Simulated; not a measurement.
# From PBEsol to G0W0: HfS3 (layers cut from the bulk crystal), part 2 of 2

How far does one-shot GW move the PBEsol gap of HfS3 (layers cut from the bulk crystal)?

PBEsol, then G0W0 on it, plane waves, PAW. Known limits of the many-body steps: not at the basis limit; coarse mesh for a sheet; no spin-orbit coupling.

So far. Step 3 (The PBEsol band structure): The gap is indirect, with the least direct gap 0.09 eV higher.

### Step 4. One-shot GW

Now the one-shot GW correction: screening in the RPA, then the self-energy of the levels asked for. This step takes PAW set soft_1 files.

This step: G0W0 on PBEsol, plane waves, PAW; PAW set soft_1.

File input.yaml:

```yaml
crystal:
  lattice:
    - [4.9917651798, 0.0, 0.0]
    - [0.0, 3.5386691292, 0.0]
    - [0.0, 0.0, 34.8]
  atoms:
    - { symbol: S, position: [0.4648247669, 0.75, 0.4163416915] }
    - { symbol: S, position: [0.8839803999, 0.75, 0.4163493427] }
    - { symbol: Hf, position: [0.6743789987, 0.25, 0.4605706274] }
    - { symbol: S, position: [0.1743810998, 0.25, 0.4861492344] }
    - { symbol: S, position: [0.6743778502, 0.75, 0.5138507656] }
    - { symbol: Hf, position: [0.1743799513, 0.75, 0.5394293726] }
    - { symbol: S, position: [0.9647785501, 0.25, 0.5836506573] }
    - { symbol: S, position: [0.3839341831, 0.25, 0.5836583085] }
  periodic: [true, true, false]
kpoints:
  mp_grid: { grid: [4, 4, 1] }
hamiltonian:
  xc: pbesol
  pseudopotentials: { kind: paw, paw: { folder: soft_1 }, xc_functional: pbe }
scf:
  occupations: { method: fixed }
  convergence: { dr2_threshold: 1.0e-10 }
gw:
  n_empty_bands: 421
  ecut_chi: 45.0
  qp_bands: [v2, c2]
  qp_kpoints: band_edges
  screening: { model: contour_deformation }
```

The run is started by

```bash
dft run input.yaml --threads 4 --pin off --max-ram 17510MiB --backend cpu --events-out ev --progress --plain --runs-dir out
```

Numbers of over 12 decimals in the logs are rounded to 6 here.

The program printed:

```text
[...]
Crystal: 8 atoms, lattice volume = 614.714 Å³
Basis set: ecut = 420 eV, 12035 PW (Γ)
Bands: 53, of which v1, the nominal top of the filled ones, is band 44 counted from 1 (43 counted from 0)
Symmetry: 4 space group operations
[...]
k-points: 9 of 16
[...]
SCF iter   1: F=—  HF=-36518.189008 eV  |F-HF|=—  |Δ(HF+E_count)|=         —  Δρ=2.32e-2  dr2=4.42e0  ethr=3.10e-3  ⟨swp⟩=7.1  Hψ=2441  notcnv=0  defer=63
[...]
SCF iter  12: F=-36516.851588 eV  HF=-36516.851588 eV  |F-HF|=3.64e-11  |Δ(HF+E_count)|=  2.18e-11  Δρ=9.16e-8  dr2=4.41e-11  ethr=1.00e-12  ⟨swp⟩=23.2  Hψ=3082  notcnv=0
SCF 1 converged in 12 iterations: F = -36516.851588 eV  dr2 = 4.41e-11
[...]
G₀W₀ screening: q 1/9
[... further progress lines ...]
SCF converged after 12 iterations
Free energy (F): -36516.851588 eV
[...]
Internal energy: -36516.851588 eV  (E = F + TS)
E sigma→0 (E₀):  -36516.851588 eV
Fermi energy:    -5.815950 eV
[...]
--- Band table (eV; the first three rows and the last of 9) ---
  k-point 0: bands = [... 40 lower, -6.2782, -6.1388, -5.9425, -5.8819, -4.9440, -4.1278, -1.9949 (-1.9949°), -1.8943 (-1.8942°), ... 5 higher]
  k-point 1: bands = [... 40 lower, -7.0560, -6.8991, -6.5935, -6.5162, -3.3053, -2.8955, -1.8947, -1.7684, ... 5 higher]
  k-point 2: bands = [... 40 lower, -7.7683, -7.7683, -6.7335, -6.7335, -2.2264, -2.2264, -1.6071, -1.6071, ... 5 higher]
  k-point 8: bands = [... 40 lower, -7.5645, -7.5645, -7.0158, -7.0158, -4.4421, -4.4421, -2.2626, -2.2626, ... 5 higher]
  ° read free of the cell's end (the report's vacuum.weakly_bound_levels)
--- G₀W₀: contour deformation, 7 samples at zero and on the imaginary axis and 1 off it, 16 q-points, 421 empty bands' worth ---
  eigenvalues of the whole cell's RPA ε∞ on this k-mesh (on a slab, of 1 + 4πα/V) = 1.2057, 3.1517, 3.7619; static W/v taken at q = 0 is 0.483490
  bands read: the sum over 465 bands ends inside a degenerate multiplet in 4 slots, whose members it reads at an even weight; the widest, k=2: bands 465 to 466 (counted from 1) at 1/2 each
  gw.qp_kpoints: band_edges: 4 of 9 stored k-points solved, in 1 pass; an edge of the gap read off the rows below is read off those points alone
    valence top: of the k-points left out ik 4 came nearest to being solved in a further pass, in band 44 (counted from 1, as in the quasiparticle table): it holds the edge there only if its correction is more favourable than any solved in that band by at least 0.684 eV; those differ by 0.108 eV
    conduction bottom: of the k-points left out ik 8 came nearest to being solved in a further pass, in band 45 (counted from 1, as in the quasiparticle table): it holds the edge there only if its correction is more favourable than any solved in that band by at least 0.502 eV; those differ by 0.121 eV
  `?` marks the rows in doubt; gw_qp.tsv's column doubts and the gw_qp event give each row's grounds
    ik  band        ε_KS         Σx   Σc(E_QP)       V_xc       Z   E_QP_lin       E_QP  E_QP is
     0    43     -5.9425   -18.5964     1.9879   -16.4415  0.7518    -6.1103    -6.1096  root
     0    44     -5.8819   -18.9164     2.2787   -16.4557  0.7520    -6.0648    -6.0639  root
     0    45     -4.9440    -9.4621    -3.8172   -14.1625  0.7652    -4.0283    -4.0607  root ?
     0    46     -4.1278   -10.0511    -4.1221   -15.1337  0.7561    -3.1283    -3.1673  root
     3    43     -6.1517   -18.6034     2.1418   -16.2175  0.7444    -6.3976    -6.3958  root
     3    44     -5.8160   -18.7909     2.1561   -16.4416  0.7498    -6.0103    -6.0093  root
     3    45     -4.6070    -9.7663    -3.9196   -14.6045  0.7616    -3.6551    -3.6884  root
     3    46     -4.0967   -10.2030    -4.0826   -15.2426  0.7550    -3.1022    -3.1397  root
     6    43     -6.0731   -18.6522     2.2174   -16.1935  0.7458    -6.3161    -6.3144  root
     6    44     -6.0729   -18.6522     2.2174   -16.1934  0.7458    -6.3160    -6.3143  root
     6    45     -4.6394   -10.4417    -3.3159   -14.7272  0.7517    -3.6346    -3.6697  root
     6    46     -4.6391   -10.4420    -3.3160   -14.7274  0.7517    -3.6342    -3.6696  root
     7    43     -6.8299   -17.9429     2.2675   -15.3849  0.7358    -7.1230    -7.1204  root
     7    44     -6.8298   -17.9428     2.2674   -15.3849  0.7358    -7.1228    -7.1202  root
     7    45     -4.5373   -10.3645    -3.3990   -14.7674  0.7499    -3.4929    -3.5335  root
     7    46     -4.5373   -10.3645    -3.3990   -14.7674  0.7499    -3.4929    -3.5335  root
```

Elapsed: 2.1 min, on 4 threads of Intel Xeon 6975P-C (Granite Rapids), shared host; peak memory 4 GiB.

Numbers from this step:

| Quantity | Value |
| --- | --- |
| bands summed | 465 |
| plane waves in the screening matrix | 409 |
| q-points in the mesh | 16 |
| G0W0 gap on the mesh | 1.949 eV |
| k of the valence top | 0.25, 0, 0 |
| k of the conduction bottom | 0, 0, 0 |
| starting gap on the mesh | 0.8720 eV |
| Z at the valence top | 0.7498 |
| Z at the conduction bottom | 0.7652 |
| least direct G0W0 gap on the computed points | 2.003 eV |

The gap on the mesh goes from 0.87 eV to 1.95 eV, a correction of +1.08 eV. The program marks an edge row as in doubt. Between the two edge states, bare exchange in place of the xc potential would open the gap by 7.05 eV, and correlation takes back 5.97 eV.

Limits: finite bands, cutoff and mesh; coarse mesh for a sheet; no spin-orbit coupling. v1 is the top filled band, c1 the lowest empty one. Levels before and after the correction, in eV, zero at the valence-band top of each column:

```tsv
	conduction bottom	valence top
Kohn-Sham	0.87	0.00
G0W0	1.95	0.00
```

```tsv
	level	occupation	energy (eV)
Kohn-Sham	Γ v2	2	-0.127
Kohn-Sham	Γ v1	2	-0.066
Kohn-Sham	Γ c1	0	0.872
Kohn-Sham	Γ c2	0	1.688
Kohn-Sham	(0.25 0 0) v2	2	-0.336
Kohn-Sham	(0.25 0 0) v1	2	0.000
Kohn-Sham	(0.25 0 0) c1	0	1.209
Kohn-Sham	(0.25 0 0) c2	0	1.719
G0W0	Γ v2	2	-0.100
G0W0	Γ v1	2	-0.055
G0W0	Γ c1	0	1.949
G0W0	Γ c2	0	2.842
G0W0	(0.25 0 0) v2	2	-0.387
G0W0	(0.25 0 0) v1	2	0.000
G0W0	(0.25 0 0) c1	0	2.321
G0W0	(0.25 0 0) c2	0	2.870
```

The parts of the quasiparticle energy at the two band edges (eV; QP = start + Σx + Σc − Vxc):

```tsv
run	edge	start	Σx	Σc	Vxc	Z	QP
G0W0	valence top	-5.82	-18.79	2.16	-16.44	0.75	-6.01
G0W0	conduction bottom	-4.94	-9.46	-3.82	-14.16	0.77	-4.06
```

The mesh misses an edge: the PBEsol gap is 0.87 eV on it and 0.85 eV over path and its own mesh together. Taking the shift of +1.08 eV as rigid gives 1.93 eV for the zone.

### Step 5. Spin-orbit coupling

The many-body steps leave out spin-orbit coupling, so its effect is taken from a two-component run, with twice the bands.

This step: DFT, PBEsol with spin-orbit coupling, plane waves, PAW; PAW set soft_1.

input.yaml: that of step 4 with these lines changed.

```diff
@@ -16,14 +16,18 @@
 kpoints:
-  mp_grid: { grid: [4, 4, 1] }
+  mp_grid: { grid: [6, 8, 1] }
+  band_path:
+    path: [[0, 0, 0], [0.5, 0, 0], [0.5, 0.5, 0], [0, 0.5, 0], [0, 0, 0]]
+    npoints: 10
 hamiltonian:
   xc: pbesol
-  pseudopotentials: { kind: paw, paw: { folder: soft_1 }, xc_functional: pbe }
+  pseudopotentials: { kind: paw_fr, paw: { folder: soft_1 }, xc_functional: pbe }
 scf:
-  occupations: { method: fixed }
-  convergence: { dr2_threshold: 1.0e-10 }
-gw:
-  n_empty_bands: 421
-  ecut_chi: 45.0
-  qp_bands: [v2, c2]
-  qp_kpoints: band_edges
-  screening: { model: contour_deformation }
+  occupations: { method: fermi_dirac, width: 0.02 }
+  n_extra_bands: 12
+magnetization:
+  noncollinear: true
+  spin_orbit: true
+output:
+  eigenvalues: true
+  forces: true
+  stress: true
```

The program printed:

```text
[...]
non-collinear run that drives no moment, with spin-orbit: no starting moment large enough to seed its density (crystal.atoms[].spin), no starting occupations that ask for one, no magnetisation constraint and no magnetic field, so the semilocal B_xc is pinned to zero
Crystal: 8 atoms, lattice volume = 614.714 Å³
Basis set: ecut = 420 eV, 12035 PW (Γ), exchange–correlation on 72×48×480 points (8 copies of the dense FFT grid, shifted against one another)
Bands: 100, of which v1, the nominal top of the filled ones, is band 88 counted from 1 (87 counted from 0)
Symmetry: 4 space group operations + 4 with time reversal
[...]
k-points: 20 of 48
Projection manifold: j_resolved (fully-relativistic pseudo-atomic orbitals)
[...]
SCF iter   1: F=—  HF=-36554.705037 eV  |F-HF|=—  |Δ(HF+E_count)|=         —  Δρ=2.30e-2  dr2=4.34e0  dr2_m=0.00e0 (ungated)  ethr=3.10e-3  |M|=0.00e0 ∫|m|=0.00e0 μB  |m|>n=0.0e0 m-floor=0.0e0 τ_xc=0.0e0  β_m=0.30  ⟨swp⟩=11.8  Hψ=7414  notcnv=0
[...]
spin=Noncollinear: Resta preconditioning applied to the charge; magnetization (m_x, m_y, m_z) channels mix plain (no charge-response kernel on spin).
SCF iter   2: F=—  HF=-36553.751139 eV  |F-HF|=—  |Δ(HF+E_count)|=   9.54e-1  Δρ=1.45e-2  dr2=1.31e0  dr2_m=0.00e0 (ungated)  ethr=3.10e-3  |M|=0.00e0 ∫|m|=0.00e0 μB  |m|>n=0.0e0 m-floor=0.0e0 τ_xc=0.0e0  β_m=0.48  ⟨swp⟩=3.9  Hψ=1859  notcnv=0  defer=140
[...]
site 3: m = (+0.0000, +0.0000, +0.0000) μB, |m| = 0.0000 μB  (R = 1.06 Å)
  site 4: m = (+0.0000, +0.0000, +0.0000) μB, |m| = 0.0000 μB  (R = 1.06 Å)
  site 5: m = (+0.0000, +0.0000, +0.0000) μB, |m| = 0.0000 μB  (R = 1.06 Å)
  site 6: m = (+0.0000, +0.0000, +0.0000) μB, |m| = 0.0000 μB  (R = 0.86 Å)
  site 7: m = (+0.0000, +0.0000, +0.0000) μB, |m| = 0.0000 μB  (R = 0.86 Å)
Free energy (F): -36553.393501 eV
[...]
Internal energy: -36553.393501 eV  (E = F + TS)
E sigma→0 (E₀):  -36553.393501 eV
Fermi energy:    -5.360644 eV
[...]
--- Forces (eV/Å), atoms counted from 1 ---
  atom   1  S     -0.03831625    -0.00000000    -0.07203517
  atom   2  S      0.03828155     0.00000000    -0.07227257
  atom   3  Hf     0.00001845     0.00000000    -0.04400439
  atom   4  S     -0.00000107     0.00000000    -0.00755491
  atom   5  S      0.00000107    -0.00000000     0.00755491
  atom   6  Hf    -0.00001845    -0.00000000     0.04400439
  atom   7  S     -0.03828155    -0.00000000     0.07227257
  atom   8  S      0.03831625     0.00000000     0.07203517
  max |Σ_I F_I| component: 1.39e-17 eV/Å
--- 2D stress c σ (N/m, compression-positive) ---
        1.637049      -0.000000       0.000000
       -0.000000       1.633899       0.000000
        0.000000       0.000000       0.000000
  P = ½ c Tr σ = 1.6355 N/m
--- Band table (eV; the first three rows and the last of 20) ---
  k-point 0: bands = [... 84 lower, -5.9792, -5.9792, -5.8664, -5.8664, -4.9393, -4.9393, -4.1243, -4.1243, ... 8 higher]
  k-point 1: bands = [... 84 lower, -6.2894, -6.2894, -6.1321, -6.1321, -4.3513, -4.3513, -3.5897, -3.5897, ... 8 higher]
  k-point 2: bands = [... 84 lower, -6.5927, -6.5927, -6.5214, -6.5214, -3.3164, -3.3164, -2.9033, -2.9033, ... 8 higher]
  k-point 19: bands = [... 84 lower, -7.0234, -7.0234, -7.0234, -7.0234, -4.4503, -4.4503, -4.4503, -4.4503, ... 8 higher]
[key lines of the parts left out:]
SCF converged after 10 iterations
Magnetization: |M| = 0.0000 μB,  M = (+0.0000, +0.0000, +0.0000) μB
```

The job ended after 2.5 min (4 threads; peak memory 4.1 GiB).

Numbers from this step:

```
filled bands                    : 88
gap                             : 0.8570 eV
valence top at                  : k = (0.167, 0.000, 0.000)
conduction bottom at            : Γ
least direct gap                : 0.9271 eV
cell height                     : 34.8 Å
thickness between outer atoms   : 5.823 Å
ionisation potential (top face) : 5.796 eV
electron affinity (top face)    : 4.939 eV
```

The gap is that of PBEsol.

With spin-orbit coupling the PBEsol gap goes from 0.855 eV to 0.857 eV, a change no larger than that of the mesh.

### Step 6. What came out

- PBEsol gap: 0.85 eV, indirect
- G0W0 gap on the mesh: 1.95 eV, from k = (0.250, 0.000, 0.000) to k = Γ
- G0W0 gap over the zone (rigid shift): 1.93 eV
- with the spin-orbit change: 1.93 eV
- GW settings: 4×4×1 mesh, 421 empty bands, screening to 45 eV, PAW set soft_1 files
- known limits: not at the basis limit; coarse mesh for a sheet

**Reading.** The correction moves the gap on the mesh from 0.87 eV to 1.95 eV (+1.08 eV): the valence edge shifts by −0.19 eV and the conduction edge by +0.88 eV on the run's own scale; in a sheet such absolute shifts are far from their band limit. Z is 0.75 and 0.77 at the edges, as usual for well-defined quasiparticles. The GW step took 2.1 min, about 13 times the 9.7 s of the PBEsol step. Bands and cutoff are finite, so the gap is not at the basis limit. The miss can reach some tenths of an eV and take either sign; the mesh is an error of its own. The mesh in the plane is coarse for a sheet; gap and any exciton binding can still move on denser ones. The program marks a band-edge row as in doubt, so the gap is less sure than its digits.

[Paths, hosts, dates, memory and timing lines, banners, echoed tables and standing remarks are left out of the program output.]

[Logs are printed without paths, hosts, clocks, repeated set-up lines and the standing remarks that a program may print on its own settings, such as how far it seeks lower states.]

[Runs of the session that timed out or met a known fault of the program may be left out.]

[Cells called generated may have been cut or substituted from an entry of the Crystallography Open Database or the Materials Project.]

[Hosts, paths, dates, database ids (printed as entryN), source tags and the programs' standing remarks are cut or masked in the printed files.]
